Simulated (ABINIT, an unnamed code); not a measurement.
Planning a run of ABINIT 10.8.3.22 (patched build) on NiO2 (P-3m1). The input:

```
acell 3*1.0 Angstrom
rprim 
  2.798781865034 -0.000000000008 0.000000000000
  -1.399390932510 2.423816194775 0.000000000000
  0.000000000000 0.000000000000 4.618273000000
ntypat 2
znucl 28 8
natom 3
typat 1 2 2
xred 
  0.000000000000 0.000000000000 0.500000000000
  0.666666666667 0.333333333333 0.706039000000
  0.333333333333 0.666666666667 0.293961000000
pp_dirpath "pseudos"
pseudos "Ni.upf, O.upf"
ecut 45
ngkpt 6 6 4
nshiftk 1
shiftk 0.11 0.21 0.31
kptopt 3
chksymbreak 0
istwfk *1
occopt 1
irdwfk 1
optdriver 99
bs_calctype 1
mbpt_sciss 1.000 eV
bs_loband 8
nband 17
bs_exchange_term 1
bs_coulomb_term 21
bs_coupling 0
bs_algorithm 2
bs_freq_mesh 0 8 0.05 eV
zcut 0.15 eV
ecuteps 3
ecutwfn 22.5
inclvkb 2
mdf_epsinf 8.58
irdden 1
bs_haydock_niter 300
bs_haydock_tol -0.02 0
indata_prefix "in"
outdata_prefix "out"
tmpdata_prefix "tmp"
```

```sh
abinit run.abi > log
```

Q: How long will it take on 1 MPI rank of Arm Neoverse V1, shared host, and how much memory?

It took 3 min; on shared hardware allow 90 s to 6 min. Peak host memory was 0.84 GiB.

The kernel grows as the square of the matrix size, and full diagonalisation as its cube.

[Paths, hosts, dates, memory and timing lines, banners, echoed tables and standing remarks are left out of the program output.]

[Logs are printed without paths, hosts, clocks, repeated set-up lines and the standing remarks that a program may print on its own settings, such as how far it seeks lower states.]

[Runs of the session that timed out or met a known fault of the program may be left out.]

[Hosts, paths, dates, database ids (printed as entryN), source tags and the programs' standing remarks are cut or masked in the printed files.]

[G0W0 gaps are taken among the corrected bands and points alone; a level outside them can change the order at an edge.]

[Where the unnamed code stands beside ABINIT at settings called matched, ABINIT's density can come from a denser mesh and the files from another edition; pairs whose starting gaps differed by over 0.03 eV were left out, so agreement reads better than it is.]
